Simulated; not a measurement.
# The GaP/InP superlattice along [001]: levels across the interface, part 2 of 2

Aim: core levels and layer-resolved states across the GaP/InP superlattice along [001]. Spin–orbit coupling is left out of the bands throughout.

DFT, LDA, plane-wave PAW, scalar-relativistic; PAW set soft_1.

So far: The starting structure; Relaxing the atoms; Layer-resolved bands, DOS and potential.

### 3. Layer-resolved bands, DOS and potential (continued)

The planar mean, electrostatic potential oscillates, so the rows of the table below give means over windows of 1 Å about each position, cut where the curve ends. Its maxima inside the range that stand out by 2 % of the span (Å: eV): 2.5: 2.41, 5.1: 2.46, 7.6: 2.45, 9.5: -2.52, 11.2: -2.57, 12.6: -2.53, 14.3: -2.50, 15.6: -2.49, 17.2: -2.50, 18.6: -2.51, 20.2: -2.49. Its minima: 1.2: -4.64, 3.7: -4.62, 6.4: -4.60, 8.9: -4.42, 10.4: -4.92, 11.9: -4.22, 13.4: -4.91, 14.9: -4.21, 16.4: -4.90, 18.0: -4.19, 19.5: -4.90, 21.0: -4.45.

From the valence-band maximum. Table of planar mean, electrostatic potential by z; means over each step:

| z (Å) | planar mean, electrostatic potential (eV) |
| --- | --- |
| 0 | 0.459 |
| 1 | -3.99 |
| 2 | -0.643 |
| 3 | -1.04 |
| 4 | -3.82 |
| 5 | 1.20 |
| 6 | -3.55 |
| 7 | -1.57 |
| 8 | -0.132 |
| 9 | -3.88 |
| 10 | -3.84 |
| 11 | -3.46 |
| 12 | -3.68 |
| 13 | -3.82 |
| 14 | -3.45 |
| 15 | -3.67 |
| 16 | -3.80 |
| 17 | -3.47 |
| 18 | -3.69 |
| 19 | -3.81 |
| 20 | -3.48 |
| 21 | -3.97 |
| 22 | 0.149 |

Shapes are the site's partial DOS without matrix elements, which overweights lines from ligand s bands. The intensity by emission energy less the core level's binding energy, zero at the valence-band maximum; read off at these points; 7 of 10 lines; values in % of the unpolarised maximum:

| emission energy less the core level's binding energy (eV) | Ga K-beta valence | Ga K-beta valence, E along x | Ga K-beta valence, E along y | Ga K-beta valence, E along z | Ga L3-N1 | P K-beta | P K-beta, E along x |
| --- | --- | --- | --- | --- | --- | --- | --- |
| -16.50 | 3.09 | 3.22 | 3.22 | 2.84 | 1.09 | 0.455 | 0.456 |
| -16.00 | 3.73 | 3.88 | 3.88 | 3.41 | 1.33 | 0.613 | 0.614 |
| -15.50 | 4.59 | 4.78 | 4.79 | 4.19 | 1.71 | 0.974 | 0.978 |
| -15.00 | 5.60 | 5.84 | 5.85 | 5.11 | 2.30 | 1.91 | 1.92 |
| -14.50 | 6.53 | 6.83 | 6.83 | 5.94 | 2.82 | 3.12 | 3.07 |
| -14.00 | 7.53 | 7.89 | 7.89 | 6.83 | 3.40 | 2.90 | 2.88 |
| -13.50 | 9.13 | 9.57 | 9.58 | 8.24 | 4.62 | 1.52 | 1.52 |
| -13.00 | 11.9 | 12.5 | 12.5 | 10.7 | 7.40 | 1.10 | 1.10 |
| -12.50 | 16.4 | 17.3 | 17.3 | 14.7 | 13.8 | 1.13 | 1.13 |
| -12.00 | 23.1 | 24.3 | 24.3 | 20.7 | 23.4 | 1.50 | 1.52 |
| -11.50 | 31.5 | 33.2 | 33.2 | 28.3 | 31.1 | 2.15 | 2.18 |
| -11.00 | 40.4 | 42.5 | 42.5 | 36.1 | 36.1 | 2.92 | 2.95 |
| -10.50 | 47.2 | 49.8 | 49.8 | 42.2 | 37.7 | 3.55 | 3.58 |
| -10.21 | 48.9 | 51.5 | 51.5 | 43.6 | 34.9 | 3.69 | 3.71 |
| -10.00 | 48.5 | 51.0 | 51.0 | 43.3 | 30.9 | 3.62 | 3.63 |
| -9.50 | 41.8 | 43.8 | 43.8 | 37.9 | 19.5 | 2.96 | 2.97 |
| -9.00 | 31.6 | 32.8 | 32.8 | 29.2 | 12.6 | 2.44 | 2.48 |
| -8.50 | 23.9 | 24.7 | 24.7 | 22.3 | 11.2 | 2.68 | 2.74 |
| -8.00 | 20.4 | 21.0 | 21.0 | 19.2 | 14.2 | 3.64 | 3.76 |
| -7.50 | 20.5 | 21.0 | 21.0 | 19.5 | 24.5 | 6.04 | 6.39 |
| -7.00 | 23.8 | 24.2 | 24.2 | 22.9 | 54.6 | 13.5 | 14.7 |
| -6.50 | 28.9 | 29.4 | 29.4 | 27.8 | 96.5 | 29.3 | 29.8 |
| -6.00 | 32.6 | 33.5 | 33.5 | 30.9 | 84.3 | 38.2 | 37.2 |
| -5.50 | 35.2 | 36.5 | 36.5 | 32.7 | 54.1 | 36.7 | 36.7 |
| -5.00 | 40.0 | 41.5 | 41.5 | 37.2 | 36.9 | 28.1 | 28.2 |
| -4.50 | 50.5 | 52.0 | 52.0 | 47.6 | 27.2 | 26.6 | 26.7 |
| -4.00 | 67.9 | 69.6 | 69.6 | 64.6 | 22.3 | 38.4 | 38.5 |
| -3.50 | 85.8 | 87.9 | 87.9 | 81.5 | 20.9 | 61.7 | 62.3 |
| -3.00 | 96.9 | 99.3 | 99.4 | 91.9 | 19.0 | 78.0 | 78.8 |
| -2.61 | 100.0 | 102 | 102 | 95.7 | 16.8 | 90.9 | 90.9 |
| -2.50 | 99.9 | 102 | 102 | 96.0 | 16.2 | 94.4 | 94.2 |
| -2.00 | 93.8 | 94.7 | 94.7 | 92.1 | 12.6 | 99.5 | 99.2 |
| -1.50 | 79.5 | 79.1 | 79.1 | 80.3 | 9.12 | 94.0 | 92.5 |
| -1.00 | 60.6 | 59.3 | 59.3 | 63.1 | 6.05 | 74.8 | 73.7 |
| -0.50 | 42.1 | 40.9 | 40.9 | 44.6 | 3.72 | 44.8 | 44.6 |
| 0.00 | 28.1 | 27.3 | 27.3 | 29.6 | 2.35 | 19.7 | 19.8 |
| 0.50 | 19.1 | 18.7 | 18.7 | 19.9 | 1.70 | 8.03 | 8.05 |
| 1.00 | 13.7 | 13.4 | 13.4 | 14.1 | 1.34 | 4.64 | 4.63 |

Sums over each group's atoms; left-over states aren't shared out by site. Site centres, by row:

| group | element | shell | occupied states | centre of occupied part (eV) | centre up to the window's top (eV) |
| --- | --- | --- | --- | --- | --- |
| GaP middle | P | 3s | 1.348 | -9.565 | -7.165 |
| GaP middle | P | 3p | 3.683 | -3.299 | -2.383 |
| GaP middle | Ga | 4s | 1.086 | -7.155 | -3.938 |
| GaP middle | Ga | 4p | 1.851 | -5.009 | -2.65 |
| GaP middle | Ga | 3d | 9.989 | -14.7 | -14.69 |
| InP middle | P | 3s | 1.387 | -9.38 | -6.987 |
| InP middle | P | 3p | 3.84 | -3.007 | -2.219 |
| InP middle | In | 5s | 1.041 | -6.453 | -3.306 |
| InP middle | In | 5p | 1.708 | -4.821 | -2.385 |
| InP middle | In | 4d | 9.974 | -14.08 | -14.06 |
| other atoms | Ga | 4s | 3.249 | -7.184 | -3.979 |
| other atoms | Ga | 4p | 5.548 | -5.034 | -2.635 |
| other atoms | Ga | 3d | 29.97 | -14.71 | -14.7 |
| other atoms | P | 3s | 8.2 | -9.476 | -7.063 |
| other atoms | P | 3p | 22.57 | -3.154 | -2.292 |
| other atoms | In | 5s | 3.131 | -6.431 | -3.221 |
| other atoms | In | 5p | 5.128 | -4.803 | -2.37 |
| other atoms | In | 4d | 29.92 | -14.07 | -14.06 |

Shapes are the site's partial DOS without matrix elements, which overweights lines from ligand s bands. Emission peaks, by row:

| line | energy (eV) | height (%) |
| --- | --- | --- |
| Ga K-beta valence | -10.18 | 48.92 |
| Ga K-beta valence | -2.58 | 100 |
| Ga K-beta valence, E along x | -10.18 | 51.55 |
| Ga K-beta valence, E along x | -2.63 | 102.1 |
| Ga K-beta valence, E along y | -10.18 | 51.56 |
| Ga K-beta valence, E along y | -2.63 | 102.1 |
| Ga K-beta valence, E along z | -10.18 | 43.65 |
| Ga K-beta valence, E along z | -2.48 | 96 |
| Ga L3-N1 | -10.63 | 37.94 |
| Ga L3-N1 | -6.38 | 100 |
| P K-beta | -5.78 | 39.77 |
| P K-beta | -2.13 | 100 |
| P K-beta, E along x | -5.73 | 39.4 |
| P K-beta, E along x | -2.13 | 99.6 |
| P K-beta, E along y | -5.73 | 39.4 |
| P K-beta, E along y | -2.13 | 99.58 |
| P K-beta, E along z | -5.88 | 40.76 |
| P K-beta, E along z | -2.13 | 100.8 |
| P L2,3 | -14.43 | 12.28 |
| P L2,3 | -9.83 | 100 |
| P L2,3 | -5.38 | 11.9 |
| P L2,3 | -3.33 | 7.938 |
| P L2,3 | -2.48 | 6.684 |

The broadened DOS, unweighted empty DOS by E, zero at the valence-band maximum; read off at these points:

| E (eV) | broadened DOS, unweighted empty DOS (states/eV/cell) |
| --- | --- |
| -0.96 | 0 |
| -0.86 | 0 |
| -0.76 | 0 |
| -0.66 | 0 |
| -0.46 | 0 |
| -0.36 | 0 |
| -0.26 | 0 |
| -0.16 | 0 |
| -0.06 | 0 |
| 0.04 | 2.0e-5 |
| 0.14 | 1.1e-4 |
| 0.24 | 5.1e-4 |
| 0.44 | 0.00645 |
| 0.54 | 0.0178 |
| 0.64 | 0.0425 |
| 0.74 | 0.0892 |
| 0.84 | 0.168 |
| 0.94 | 0.291 |
| 1.04 | 0.471 |
| 1.24 | 1.06 |
| 1.34 | 1.51 |
| 1.44 | 2.08 |
| 1.54 | 2.80 |
| 1.64 | 3.69 |
| 1.74 | 4.72 |
| 1.84 | 5.83 |
| 2.04 | 8.03 |
| 2.14 | 9.05 |
| 2.24 | 9.95 |
| 2.34 | 10.7 |
| 2.44 | 11.1 |
| 2.54 | 11.3 |
| 2.64 | 11.2 |
| 2.74 | 11.0 |
| 2.94 | 10.4 |
| 3.04 | 10.1 |
| 3.14 | 9.86 |
| 3.24 | 9.48 |

The spectra weight each projected shell by its atomic cross section (Dirac–Hartree–Slater) and angular factor, for unpolarised light with the analyser at 90° from the beam. Broadening, on top of any smearing of the DOS itself: a Gaussian of 0.2 eV and a Lorentzian of 0.1 eV plus 0.03 times the binding energy (full widths), Fermi edge at 20 K. Curves are cut 10 eV under the photon energy, above any shell that the free atom's threshold puts out of reach, or at the lower edge of the window: 11.2 eV at 21.2 eV, 16.7 eV at 150 eV, 16.7 eV at 250 eV, 16.7 eV at 1486.7 eV and 16.7 eV at 5414.7 eV. Dipole terms alone, which is rough above 3 keV; no background, satellites or final-state effects.

Share of each shell in the spectrum's area (%), by photon energy:

| shell | 21.2 eV | 150 eV | 250 eV | 1486.7 eV | 5414.7 eV |
| --- | --- | --- | --- | --- | --- |
| Ga 4s | 0.2 | 0.5 | 0.4 | 1.4 | 5.8 |
| Ga 4p | 14.7 | 0.2 | 0.3 | 0.8 | 1.4 |
| Ga 3d | 0.0 | 85.4 | 73.0 | 27.7 | 11.1 |
| P 3s | 4.2 | 2.8 | 2.3 | 4.6 | 11.2 |
| P 3p | 66.4 | 6.9 | 4.6 | 2.3 | 1.5 |
| In 5s | 0.1 | 0.3 | 0.3 | 1.2 | 5.9 |
| In 5p | 14.4 | 0.1 | 0.2 | 0.9 | 2.8 |
| In 4d | 0.0 | 3.8 | 18.8 | 61.2 | 60.3 |

Regions along c: GaP middle from 2.5 to 6.5 Å, InP middle from 13.5 to 17.6 Å.

The largest force component on a free atom is 0.009 eV/Å, so the atoms are at rest for these settings too.

### 4. An end member: GaP

System of this step: GaP. It takes space group I-4m2 (No. 119, tetragonal). The conventional cell has a = 3.999 Å, b = 3.999 Å, c = 5.225 Å, α = 90.00°, β = 90.00°, γ = 90.00°. Ga has 4 P at 2.39 Å nearest. P has 4 Ga at 2.39 Å nearest. Farther neighbours are not listed.

The pure end member fixes one end of the scale.

File input.yaml:

```yaml
crystal:
  lattice:
    - [3.9992191777, 0.0, 0.0]
    - [0.0, 3.9992191777, 0.0]
    - [0.0, 0.0, 5.224725]
  atoms:
    - { symbol: Ga, position: [0.0, 0.0, 0.0] }
    - { symbol: P, position: [0.5, 0.0, 0.25] }
    - { symbol: Ga, position: [0.5, 0.5, 0.5] }
    - { symbol: P, position: [0.0, 0.5, 0.75] }
kpoints:
  mp_grid: { grid: [8, 8, 6] }
scf:
  occupations: { method: fermi_dirac, width: 0.02 }
  n_extra_bands: 8
hamiltonian:
  xc: lda
  pseudopotentials: { kind: paw, paw: { folder: soft_1 }, xc_functional: pbe }
output:
  forces: true
  stress: true
  write_potential: true
  volumetric_format: []
  dos:
    projected: true
    de: 0.05
    e_range: [-30, 12]
    nscf_kmesh: { grid: [12, 12, 10] }
```

On the command line:

```sh
$ dft run input.yaml --threads 4 --pin off --max-ram 11264MiB --backend cpu --events-out ev --progress --plain --runs-dir out
```

Wall time 7 s (4 threads of AMD EPYC 7R13 (Zen 3), shared host); peak memory 0.55 GiB; 27 s of CPU time.

Numbers from this step:

```yaml
free_energy: -8867.3814 eV
fermi_energy: 7.074 eV
symmetry_operations: 16
pressure: -5.118 GPa
gap_on_the_k_mesh: 0.7793 eV
share_of_occupied_states_in_no_projected_shell: 0.0022 of the occupied states in the window
```

The DOS has structure finer than the step of the table below, so its rows give means over 1 eV, whole bins alone (the curve runs from -16.4 to 5.46 eV). Peaks (eV: height): total -14.8: 125; P 3p -6.5: 2.03, -2.5: 2.27, 2.5: 0.989, 4.1: 1.04; Ga 4p -2.5: 1.02, 2.5: 0.990, 4.1: 2.40, 5.2: 1.55; P 3s -14.9: 0.832, -9.8: 1.67, -6.4: 0.210, 2.5: 0.434; Ga 4s -10.5: 0.393, -6.5: 1.91, 2.5: 0.839.

The DOS by E, zero at the valence-band maximum; means over each step; values in states/eV/cell:

| E (eV) | total | P 3p | Ga 4p | P 3s | Ga 4s | Ga 3d |
| --- | --- | --- | --- | --- | --- | --- |
| -15 | 20.0 | 0.0511 | 0.0213 | 0.0840 | 0.00491 | 19.8 |
| -14 | 0 | 0 | 0 | 0 | 0 | 0 |
| -13 | 0.00414 | 3.6e-5 | 1.9e-4 | 0.00211 | 0.00178 | 0 |
| -12 | 0.542 | 0.0195 | 0.0968 | 0.251 | 0.166 | 0.00644 |
| -11 | 1.39 | 0.0611 | 0.332 | 0.689 | 0.276 | 0.0307 |
| -10 | 2.04 | 0.0499 | 0.545 | 1.20 | 0.186 | 0.0568 |
| -9 | 0.0203 | 1.0e-4 | 0.00553 | 0.0138 | 2.8e-4 | 6.1e-4 |
| -8 | 0 | 0 | 0 | 0 | 0 | 0 |
| -7 | 1.12 | 0.496 | 0.0830 | 0.0422 | 0.488 | 0.00230 |
| -6 | 1.68 | 0.736 | 0.176 | 0.151 | 0.604 | 0.00639 |
| -5 | 0.613 | 0.277 | 0.0666 | 0.0947 | 0.168 | 0.00385 |
| -4 | 1.50 | 0.861 | 0.451 | 0.0700 | 0.105 | 0.00612 |
| -3 | 2.66 | 1.66 | 0.807 | 0.0659 | 0.108 | 0.00996 |
| -2 | 2.87 | 1.97 | 0.777 | 0.0385 | 0.0602 | 0.0132 |
| -1 | 1.46 | 1.10 | 0.311 | 0.0126 | 0.0179 | 0.00879 |
| 0 | 0.0837 | 0.0702 | 0.0110 | 5.8e-4 | 6.0e-4 | 6.4e-4 |
| 1 | 0.209 | 0.0437 | 0.0661 | 0.0301 | 0.0506 | 3.7e-4 |
| 2 | 2.38 | 0.589 | 0.680 | 0.327 | 0.560 | 0.00373 |
| 3 | 2.14 | 0.599 | 0.611 | 0.238 | 0.416 | 0.00276 |
| 4 | 2.90 | 0.649 | 1.40 | 0.172 | 0.205 | 0.00271 |

Maxima picked by a test of local sharpness, so broad peaks and shoulders can be missing; peaks within 0.45 eV of a curve's cut are left out. Valence peaks, by row:

| photon energy (eV) | binding energy (eV) | height (% of the maximum within 13 eV) | main shell | its share (%) |
| --- | --- | --- | --- | --- |
| 21.2 | 10.22 | 25.43 | Ga 4p | 61.79 |
| 21.2 | 6.417 | 42.8 | P 3p | 80.11 |
| 21.2 | 2.367 | 100 | P 3p | 71.68 |
| 60 | 14.87 | 2961 | Ga 3d | 99.8 |
| 60 | 10.27 | 84.3 | P 3s | 60.38 |
| 60 | 6.467 | 68.8 | P 3p | 60.5 |
| 60 | 2.317 | 98.12 | P 3p | 88.68 |
| 100 | 14.87 | 3006 | Ga 3d | 99.9 |
| 100 | 10.32 | 56.54 | P 3s | 45.57 |
| 100 | 6.467 | 41.54 | P 3p | 56.91 |
| 100 | 2.317 | 57.94 | P 3p | 85.29 |
| 1487 | 14.87 | 1834 | Ga 3d | 99.68 |
| 1487 | 10.27 | 100 | P 3s | 64.2 |
| 1487 | 6.467 | 67.33 | Ga 4s | 59.79 |
| 1487 | 2.517 | 49.26 | P 3p | 48.35 |
| 5950 | 14.87 | 312.2 | Ga 3d | 98.02 |
| 5950 | 10.27 | 100 | P 3s | 69.52 |
| 5950 | 6.467 | 92.15 | Ga 4s | 82.96 |

From the valence-band maximum. Planar mean, electrostatic potential against z:

z (Å), planar mean, electrostatic potential (eV) and a bar from the least value:
```
     0.00       2.41 ##############################
     0.15       2.08 #############################
     0.29       1.18 #########################
     0.58      -1.52 #############
     0.73      -2.87 ########
     0.87      -3.77 ####
     1.02      -4.24 ##
     1.16      -4.54 #
     1.45      -4.54 #
     1.60      -4.24 ##
     1.74      -3.77 ####
     1.89      -2.87 ########
     2.03      -1.52 #############
     2.32       1.18 #########################
     2.47       2.08 #############################
     2.61       2.41 ##############################
     2.76       2.08 #############################
     3.05      -0.08 ###################
     3.19      -1.52 #############
     3.34      -2.87 ########
     3.48      -3.77 ####
     3.63      -4.24 ##
     3.92      -4.66 
     4.06      -4.54 #
     4.21      -4.24 ##
     4.35      -3.77 ####
     4.50      -2.87 ########
     4.79      -0.08 ###################
     4.93       1.18 #########################
     5.08       2.08 #############################
```

Recipe: projected DOS times atomic cross section and asymmetry factor (unpolarised light, 60° from the beam), occupied states only, Fermi edge at 20 K, a Lorentzian width of 0.1 eV growing by 0.03 eV per eV of binding energy, and a resolution of 0.6 eV. Curves are cut 10 eV under the photon energy, above any shell that the free atom's threshold puts out of reach, or at the lower edge of the window: 11.2 eV at 21.2 eV, 16.5 eV at 60 eV, 16.5 eV at 100 eV, 16.5 eV at 1486.7 eV and 16.5 eV at 5950 eV. Matrix elements of the solid and inelastic losses aren't modelled, nor non-dipole terms, which matter above 3 keV.

How the area divides among the shells (%):

| shell | 21.2 eV | 60 eV | 100 eV | 1486.7 eV | 5950 eV |
| --- | --- | --- | --- | --- | --- |
| Ga 4s | 0.4 | 0.9 | 0.5 | 3.8 | 23.7 |
| Ga 4p | 28.9 | 0.3 | 0.2 | 2.3 | 5.7 |
| Ga 3d | 0.0 | 88.0 | 93.0 | 84.3 | 45.8 |
| P 3s | 3.9 | 3.1 | 1.7 | 6.1 | 21.5 |
| P 3p | 66.8 | 7.8 | 4.6 | 3.4 | 3.2 |

### 5. An end member: InP

System of this step: InP. It takes space group I-4m2 (No. 119, tetragonal). Conventional cell: a = 3.999 Å, b = 3.999 Å, c = 6.087 Å, α = 90.00°, β = 90.00°, γ = 90.00°. In has 4 P at 2.51 Å nearest. P has 4 In at 2.51 Å nearest. Farther neighbours are not listed.

input.yaml, the sections that differ from step 4:

```yaml
crystal:
  lattice:
    - [3.9992191777, 0.0, 0.0]
    - [0.0, 3.9992191777, 0.0]
    - [0.0, 0.0, 6.086775]
  atoms:
    - { symbol: In, position: [0.0, 0.0, 0.0] }
    - { symbol: P, position: [0.5, 0.0, 0.25] }
    - { symbol: In, position: [0.5, 0.5, 0.5] }
    - { symbol: P, position: [0.0, 0.5, 0.75] }
output:
  forces: true
  stress: true
  write_potential: true
  volumetric_format: []
  dos:
    projected: true
    de: 0.05
    e_range: [-30, 12]
    nscf_kmesh: { grid: [12, 12, 8] }
# kpoints, scf, hamiltonian: as in step 4
```

Elapsed: 7.2 s, on 4 threads; peak memory 0.56 GiB.

Numbers from this step:

```yaml
free_energy: -12367.1489 eV
fermi_energy: 7.600 eV
pressure: 1.031 GPa
gap_on_the_k_mesh: 0.5003 eV
share_of_occupied_states_in_no_projected_shell: 0.0025 of the occupied states in the window
```

From the valence-band maximum. The planar mean, electrostatic potential by z:

z (Å), planar mean, electrostatic potential (eV) and a bar from the least value:
```
     0.00      -5.03 
     0.27      -4.58 #####
     0.54      -3.40 ###################
     0.81      -2.43 ##############################
     1.08      -3.12 ######################
     1.35      -4.11 ###########
     1.76      -3.93 #############
     2.03      -2.83 #########################
     2.30      -2.54 #############################
     2.57      -3.73 ###############
     2.84      -4.77 ###
     3.11      -5.00 
     3.38      -4.33 ########
     3.65      -3.06 #######################
     3.92      -2.45 ##############################
     4.19      -3.43 ###################
     4.60      -4.28 #########
     4.87      -3.71 ###############
     5.14      -2.59 ############################
     5.41      -2.76 ##########################
     5.68      -4.05 ###########
     5.95      -4.92 #
```

Recipe: projected DOS times atomic cross section and asymmetry factor (unpolarised light, 90° from the beam), occupied states only, Fermi edge at 300 K, a Lorentzian width of 0.05 eV growing by 0.08 eV per eV of binding energy, and a resolution of 0.2 eV. Curves are cut 10 eV under the photon energy, above any shell that the free atom's threshold puts out of reach, or at the lower edge of the window: 11.2 eV at 21.2 eV, 16.1 eV at 100 eV, 16.1 eV at 1486.7 eV, 16.1 eV at 5414.7 eV and 16.1 eV at 8047.8 eV. Matrix elements of the solid and inelastic losses aren't modelled, nor non-dipole terms, which matter above 3 keV.

How the area divides among the shells (%):

| shell | 21.2 eV | 100 eV | 1486.7 eV | 5414.7 eV | 8047.8 eV |
| --- | --- | --- | --- | --- | --- |
| In 5s | 0.2 | 1.5 | 1.8 | 7.9 | 13.3 |
| In 5p | 28.4 | 0.5 | 1.3 | 3.8 | 5.0 |
| In 4d | 0.0 | 71.2 | 91.7 | 79.7 | 71.0 |
| P 3s | 4.3 | 7.4 | 3.5 | 7.6 | 9.8 |
| P 3p | 67.0 | 19.5 | 1.7 | 1.0 | 0.9 |

Cross sections used, in Mb an electron:

| shell | 21.2 eV | 100 eV | 1486.7 eV | 5414.7 eV | 8047.8 eV |
| --- | --- | --- | --- | --- | --- |
| In 5s | 0.0079 | 0.026 | 5.0e-4 | 4.3e-5 | 1.9e-5 |
| In 5p | 0.37 | 0.0074 | 2.4e-4 | 1.4e-5 | 4.9e-6 |
| In 4d | - | 0.13 | 0.0031 | 5.7e-5 | 1.4e-5 |
| P 3s | 0.075 | 0.097 | 7.5e-4 | 3.1e-5 | 1.1e-5 |
| P 3p | 0.40 | 0.10 | 1.6e-4 | 2.0e-6 | 4.8e-7 |

### 6. Results

In words: No offset is given: the bulk runs kept a spacing along [001] that differs by 1.6 % from that of the relaxed layers, so they aren't the layers' strain state. A full set of core levels wasn't obtained in this session. At 21.2 eV the valence spectrum has its highest listed peaks within 10.8 eV at 1.6 eV (P 3p), 2.2 eV (P 3p), 5.8 eV (P 3p) and 9.8 eV (mixed, In 5p leading). At 1486.7 eV the valence spectrum has its highest listed peaks within 13 eV at 2.2 eV (mixed, P 3p leading), 2.4 eV (mixed, P 3p leading), 5.8 eV (mixed, In 5s leading), 6.3 eV (mixed, Ga 4s leading) and 9.9 eV (P 3s), and the deeper In 4d line at 14.2 eV is higher still (without the spin–orbit splitting that a measurement shows). The shell named is the one with most of the intensity, cross sections included, not always the one with most states there. Semilocal functionals put filled localised shells such as Ga 3d too near the top of the filled states. Spin–orbit coupling is left out, which matters for the heavy atoms here.

[Logs are printed without paths, hosts, clocks, repeated set-up lines and the standing remarks that a program may print on its own settings, such as how far it seeks lower states.]

[Hosts, paths, dates, database ids (printed as entryN), source tags and the programs' standing remarks are cut or masked in the printed files.]

[Maps of the electrostatic potential energy from the program leave out the sawtooth potential of an applied field or a dipole correction, so their vacuum need not be flat; work functions include it.]
